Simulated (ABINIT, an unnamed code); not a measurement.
# Ruthenium (P6_3/mmc): phonons and their coupling to the electrons, part 2 of 2

How strong is the electron-phonon coupling in Ruthenium (P6_3/mmc)?

ABINIT 10.8.3; DFT LDA, scalar-relativistic, plane waves, PseudoDojo norm-conserving pseudopotentials.

So far, electron-phonon coupling constant: step 10 (electron-phonon sums) 0.555. Also logarithmic mean frequency weighted by the coupling (K): step 10 306. The relaxed cell has a = 2.675, c = 4.234 Å (conventional setting).

## 11. Coupling on the Fermi surface

The same sum with Gaussians of 0.14 eV shows how far λ hangs on the way of summing.

The input, eph.abi:

```
# electron-phonon driver
optdriver 7
eph_task 1
getwfk_filepath "nscfo_WFK"
getddb_filepath "all_DDB"
getdvdb_filepath "all_DVDB"
ddb_ngqpt 3 3 2
eph_intmeth 1
eph_fsmear 0.005
eph_fsewin 0.15
symdynmat 0
dipdip 0
dipquad 0
quadquad 0
ph_ngqpt 12 12 12
ph_nqshift 1
ph_qshift 0.0 0.0 0.0
ph_intmeth 1
ph_smear 3.0 meV
ph_ndivsm 8
ph_nqpath 8
ph_qpath 
    0.0 0.0 0.0
    0.5 0.0 0.0
    0.33333333 0.33333333 0.0
    0.0 0.0 0.0
    0.0 0.0 0.5
    0.5 0.0 0.5
    0.33333333 0.33333333 0.5
    0.0 0.0 0.5
prtphdos 0

# basis, mesh and filling
ecut 40.0
ngkpt 24 24 12
nshiftk 1
shiftk 0.0 0.0 0.0
istwfk *1
occopt 7
tsmear 0.01
nband 24
nstep 100
diemac 1000000.0
prtebands 0
prtgsr 0

# cell and atoms
acell 3*1.0 Angstrom
rprim 
    2.67490109 0.0 0.0
    -1.337450545 2.316532296 0.0
    0.0 0.0 4.233698877
ntypat 1
znucl 44
natom 2
typat 1 1
xred 
    1/3 2/3 0.25
    2/3 1/3 0.75
pp_dirpath "./pseudo"
pseudos "Ru.upf"
```

The run is started by

```bash
$ OMP_NUM_THREADS=1 mpirun -n 16 abinit eph.abi > eph.log
```

Hardware: 16 MPI ranks of Arm Neoverse V2, shared host.

This step gave:

- electron-phonon coupling constant: 0.4709
- logarithmic mean frequency weighted by the coupling: 298.7 K

Couplings of single modes at the solved wavevectors; frequencies and widths converted from Hartree. Mode couplings:

| q (fractions) | mode | frequency (cm⁻¹) | lambda | linewidth (GHz) |
| --- | --- | --- | --- | --- |
| 0 0 0 | 4 | 202.2 | 0.2368 | 176.4 |
| 0 0 0 | 5 | 202.2 | 0.2368 | 176.4 |
| 0 0 0 | 6 | 276.3 | 0.0786 | 109.2 |
| 0.3333 0 0 | 1 | 142.1 | 0.0612 | 22.5 |
| 0.3333 0 0 | 2 | 158.3 | 0.0575 | 26.22 |
| 0.3333 0 0 | 3 | 219.2 | 0.132 | 115.4 |
| 0.3333 0 0 | 4 | 228.9 | 0.0385 | 36.72 |
| 0.3333 0 0 | 5 | 232.1 | 0.0688 | 67.54 |
| 0.3333 0 0 | 6 | 253.1 | 0.1007 | 117.4 |
| 0.3333 0.3333 0 | 1 | 186.6 | 0.1303 | 82.56 |
| 0.3333 0.3333 0 | 2 | 186.6 | 0.1303 | 82.56 |
| 0.3333 0.3333 0 | 3 | 220.5 | 0.1405 | 124.4 |
| 0.3333 0.3333 0 | 4 | 220.5 | 0.1405 | 124.4 |
| 0.3333 0.3333 0 | 5 | 222.1 | 0.0705 | 63.35 |
| 0.3333 0.3333 0 | 6 | 278.8 | 0.0888 | 125.6 |
| 0 0 0.5 | 1 | 142.3 | 0.0497 | 18.32 |
| 0 0 0.5 | 2 | 142.3 | 0.0497 | 18.32 |
| 0 0 0.5 | 3 | 142.3 | 0.0497 | 18.32 |
| 0 0 0.5 | 4 | 142.3 | 0.0497 | 18.32 |
| 0 0 0.5 | 5 | 221.4 | 0.0351 | 31.33 |
| 0 0 0.5 | 6 | 221.4 | 0.0351 | 31.33 |
| 0.3333 0 0.5 | 1 | 176 | 0.0989 | 55.79 |
| 0.3333 0 0.5 | 2 | 176 | 0.0989 | 55.79 |
| 0.3333 0 0.5 | 3 | 198.5 | 0.0499 | 35.82 |
| 0.3333 0 0.5 | 4 | 198.5 | 0.0499 | 35.82 |
| 0.3333 0 0.5 | 5 | 274.6 | 0.0446 | 61.17 |
| 0.3333 0 0.5 | 6 | 274.6 | 0.0445 | 61.17 |
| 0.3333 0.3333 0.5 | 1 | 188.2 | 0.1076 | 69.41 |
| 0.3333 0.3333 0.5 | 2 | 188.2 | 0.1076 | 69.41 |
| 0.3333 0.3333 0.5 | 3 | 248 | 0.1145 | 128.1 |
| 0.3333 0.3333 0.5 | 4 | 248 | 0.1145 | 128.1 |
| 0.3333 0.3333 0.5 | 5 | 251.9 | 0.0729 | 84.19 |
| 0.3333 0.3333 0.5 | 6 | 251.9 | 0.0729 | 84.19 |

The run also writes an interpolated α²F; it is smeared by 3 meV, which distorts soft spectra, and is not used here.

λ sums to 0.47 on the q mesh, where the acoustic modes at Γ count as zero, against 0.56 by tetrahedra; the strongest single coupling, 0.24, is that of mode 4 at q = (0 0 0).

## 12. Electron-phonon sums

The same sum with Gaussians of 0.27 eV shows how far λ hangs on the way of summing.

eph.abi, as its differences from that of step 11:

```diff
@@ -8,3 +8,3 @@
 eph_intmeth 1
-eph_fsmear 0.005
+eph_fsmear 0.01
 eph_fsewin 0.15
```

Read from the output:

* electron-phonon coupling constant: 0.4512
* logarithmic mean frequency weighted by the coupling: 295.5 K

Couplings of single modes at the solved wavevectors; frequencies and widths converted from Hartree. Mode couplings:

| q (fractions) | mode | frequency (cm⁻¹) | lambda | linewidth (GHz) |
| --- | --- | --- | --- | --- |
| 0 0 0 | 4 | 202.2 | 0.1435 | 106.8 |
| 0 0 0 | 5 | 202.2 | 0.1435 | 106.8 |
| 0 0 0 | 6 | 276.3 | 0.0502 | 69.8 |
| 0.3333 0 0 | 1 | 142.1 | 0.0718 | 26.4 |
| 0.3333 0 0 | 2 | 158.3 | 0.0608 | 27.75 |
| 0.3333 0 0 | 3 | 219.2 | 0.1488 | 130.1 |
| 0.3333 0 0 | 4 | 228.9 | 0.04 | 38.17 |
| 0.3333 0 0 | 5 | 232.1 | 0.0702 | 68.86 |
| 0.3333 0 0 | 6 | 253.1 | 0.0877 | 102.2 |
| 0.3333 0.3333 0 | 1 | 186.6 | 0.1618 | 102.5 |
| 0.3333 0.3333 0 | 2 | 186.6 | 0.1618 | 102.5 |
| 0.3333 0.3333 0 | 3 | 220.5 | 0.1125 | 99.56 |
| 0.3333 0.3333 0 | 4 | 220.5 | 0.1125 | 99.56 |
| 0.3333 0.3333 0 | 5 | 222.1 | 0.0916 | 82.25 |
| 0.3333 0.3333 0 | 6 | 278.8 | 0.0714 | 101 |
| 0 0 0.5 | 1 | 142.3 | 0.0403 | 14.86 |
| 0 0 0.5 | 2 | 142.3 | 0.0403 | 14.86 |
| 0 0 0.5 | 3 | 142.3 | 0.0403 | 14.86 |
| 0 0 0.5 | 4 | 142.3 | 0.0403 | 14.86 |
| 0 0 0.5 | 5 | 221.4 | 0.0368 | 32.88 |
| 0 0 0.5 | 6 | 221.4 | 0.0368 | 32.88 |
| 0.3333 0 0.5 | 1 | 176 | 0.0988 | 55.73 |
| 0.3333 0 0.5 | 2 | 176 | 0.0988 | 55.73 |
| 0.3333 0 0.5 | 3 | 198.5 | 0.0486 | 34.83 |
| 0.3333 0 0.5 | 4 | 198.5 | 0.0486 | 34.83 |
| 0.3333 0 0.5 | 5 | 274.6 | 0.0408 | 55.96 |
| 0.3333 0 0.5 | 6 | 274.6 | 0.0408 | 55.96 |
| 0.3333 0.3333 0.5 | 1 | 188.2 | 0.0951 | 61.33 |
| 0.3333 0.3333 0.5 | 2 | 188.2 | 0.0951 | 61.33 |
| 0.3333 0.3333 0.5 | 3 | 248 | 0.0909 | 101.8 |
| 0.3333 0.3333 0.5 | 4 | 248 | 0.0909 | 101.8 |
| 0.3333 0.3333 0.5 | 5 | 251.9 | 0.062 | 71.69 |
| 0.3333 0.3333 0.5 | 6 | 251.9 | 0.062 | 71.69 |

The run also writes an interpolated α²F; it is smeared by 3 meV, which distorts soft spectra, and is not used here.

λ sums to 0.45 on the q mesh, where the acoustic modes at Γ count as zero, against 0.56 by tetrahedra; the strongest single coupling, 0.16, is that of mode 1 at q = (0.3333 0.3333 0).

## 13. The ways of summing compared

On a dense enough mesh, tetrahedra and narrow Gaussians give the same coupling.

λ by way of summing:

```csv
Fermi-surface sums,lambda (q mesh),ω_log (K)
tetrahedra,0.5552,306.1
Gaussian 0.005 Ha,0.4709,298.7
Gaussian 0.01 Ha,0.4512,295.5
```

An estimate of Tc was made after this but is left out: it hangs exponentially on λ, which these sums or this cell don't settle.

On the q mesh λ spans 0.45 to 0.56, the two Gaussian sums agreeing with each other and not with the tetrahedra, so it is not settled.

## 14. The same in the unnamed code

A second program on the same cell, potentials, cutoff and meshes tests the implementation of the phonon response, not its convergence. Its couplings are summed in its own way.

This step: DFT LDA, scalar-relativistic, plane waves, PseudoDojo norm-conserving pseudopotentials (unnamed code).

The input, input.yaml:

```yaml
crystal:
  lattice:
    - [2.6749010895, 0.0, 0.0]
    - [-1.3374505447, 2.3165322961, 0.0]
    - [0.0, 0.0, 4.2336988772]
  atoms:
    - { symbol: Ru, position: [0.3333333333, 0.6666666667, 0.25] }
    - { symbol: Ru, position: [0.6666666667, 0.3333333333, 0.75] }
kpoints:
  mp_grid: { grid: [12, 12, 6] }
hamiltonian:
  xc: lda
  pseudopotentials: { kind: nc, accuracy: standard }
scf:
  occupations: { method: gaussian, width: 0.27211 }
output:
  eigenvalues: true
basis:
  ecutwfc: 1088.455
phonons:
  method: dfpt
  qmesh: [3, 3, 2]
  temperatures: { t_max: 1000, t_step: 50 }
  qpath:
    path:
      - [[0.0, 0.0, 0.0], [0.5, 0.0, 0.0], [0.33333333, 0.33333333, 0.0], [0.0, 0.0, 0.0], [0.0, 0.0, 0.5], [0.5, 0.0, 0.5], [0.33333333, 0.33333333, 0.5], [0.0, 0.0, 0.5]]
      - [[0.5, 0.0, 0.5], [0.5, 0.0, 0.0]]
      - [[0.33333333, 0.33333333, 0.5], [0.33333333, 0.33333333, 0.0]]
    npoints: 10
  electrical_resistivity: { temperatures: [77, 300], mesh: [24, 24, 12] }
```

The run is started by

```bash
$ dft run input.yaml --threads 16 --pin off --max-ram 32768MiB --backend cpu --events-out ev --progress --plain --runs-dir out
```

Run time: 2.5 min. Hardware: 16 threads; peak memory 2 GiB.

Numbers from this step:

- sum-rule residual before enforcement: 7.76e-4 eV/Å²
- mean frequency: 207.9 cm⁻¹
- Debye temperature (second moment): 396 K
- logarithmic mean frequency: 201.8 cm⁻¹
- electron-phonon coupling constant: 0.4464
- logarithmic mean frequency weighted by the coupling: 287.4 K
- zero-point energy per atom: 38.66 meV
- heat capacity at 300 K: 22.90 J/(mol atoms K)
- vibrational entropy at 300 K: 26.82 J/(mol atoms K)

The alpha^2 F has structure finer than the step of the table below, so its rows give means over 1 meV, whole bins alone (the curve runs from 0.067 to 34.1 meV). Peaks (meV: height): 19.5: 0.383, 21.7: 0.398, 24.2: 0.458, 27.4: 0.544, 32.1: 0.583.

Alpha^2 F against phonon energy; means over each step:

phonon energy (meV), alpha^2 F and a bar:
```
        2      0.000 
        3      0.000 
        4      0.000 
        5      0.001 
        6      0.001 
        7      0.001 
        8      0.002 
        9      0.003 
       10      0.003 
       11      0.005 
       12      0.006 
       13      0.008 
       14      0.011 #
       15      0.014 #
       16      0.020 #
       17      0.035 ##
       18      0.091 ######
       19      0.165 ##########
       20      0.298 ##################
       21      0.349 #####################
       22      0.383 #######################
       23      0.292 ##################
       24      0.383 #######################
       25      0.341 #####################
       26      0.340 #####################
       27      0.482 #############################
       28      0.495 ##############################
       29      0.385 #######################
       30      0.272 ################
       31      0.347 #####################
       32      0.494 ##############################
       33      0.358 ######################
```

## 15. Side by side: ABINIT PseudoDojo and the unnamed code, PseudoDojo

Worked out from the results:

| Property | Result |
| --- | --- |
| root-mean-square difference | 0.03 cm⁻¹ |
| largest difference | 0.06 cm⁻¹ |
| root-mean-square difference on the path | 2 cm⁻¹ |
| largest difference on the path | 6.1 cm⁻¹ |

The two runs side by side. Further quantities:

```
 quantity  ABINIT PseudoDojo  unnamed, PseudoDojo
        λ             0.5552               0.446
ω_log (K)              306.1               287.4
```

At the solved wavevectors the largest difference (acoustic modes at Γ apart) is 0.02 % of the highest mode (on the interpolated path 2 %); λ differs by 24 %.

## 16. Summary of results

```json
{
  "space group after relaxation": "P6_3/mmc",
  "volume per atom": "13.1 Å³",
  "highest optical zone-centre mode (no LO-TO term)": "276.3 cm⁻¹",
  "lowest optical zone-centre mode": "202.2 cm⁻¹",
  "q mesh": "3×3×2",
  "lowest mode on the q mesh (acoustic ones at the zone centre apart)": "142.1 cm⁻¹",
  "zero-point energy per atom": "39.0 meV",
  "heat capacity at 300 K": "22.9 J/(mol atoms K)",
  "vibrational entropy at 300 K": "26.6 J/(mol atoms K)",
  "electron-phonon coupling constant": "0.555",
  "logarithmic mean frequency weighted by the coupling": "306.1 K",
  "density of states at the Fermi level": "1.56 states/eV/cell",
  "imaginary modes on the q mesh": "none",
  "largest difference from the unnamed code, PseudoDojo": "0.06 cm⁻¹"
}
```

These meshes don't fix the electron-phonon coupling of Ruthenium (P6_3/mmc): λ on the q mesh runs from 0.45 to 0.56 with the way of summing. Ruthenium (P6_3/mmc) is dynamically stable on the 3×3×2 mesh; its spectrum reaches 289 cm⁻¹. At the LDA level the optical modes of Ruthenium (P6_3/mmc) at the zone centre run from 202 to 276 cm⁻¹. Along axes with an odd number of divisions the mesh misses the zone-boundary points at one half, where instabilities often lie; those are only interpolated. The base run prints -0.33 GPa, mostly the error of a finite basis; the relaxation, with a smoothed and higher cutoff, had brought the cell to rest. λ is 0.56 by tetrahedra on the dense mesh and 0.45 by the unnamed code's sums without a broadening; neither is converged in the meshes. ABINIT PseudoDojo and the unnamed code, PseudoDojo agree to 0.06 cm⁻¹ (0.02 % of the highest mode compared) on all solved modes but the acoustic ones at Γ. Their interpolated bands part by up to 6 cm⁻¹. These are harmonic frequencies at zero temperature: anharmonic shifts and linewidths and thermal expansion are left out. In a metal the frequencies hang on the k mesh and the smearing, most of all near Kohn anomalies. The unnamed code warns that the cutoff lies 9 % under the one recommended for these files; agreement at one cutoff is not convergence. The q mesh stands for a supercell only 8.0 Å across, so branches between the solved wavevectors are rough.

[Host names and launcher messages were left out of these logs when they were recorded.]

[Logs are printed without paths, hosts, clocks, repeated set-up lines and the standing remarks that a program may print on its own settings, such as how far it seeks lower states.]

[Hosts, paths, dates, database ids (printed as entryN), source tags and the programs' standing remarks are cut or masked in the printed files.]
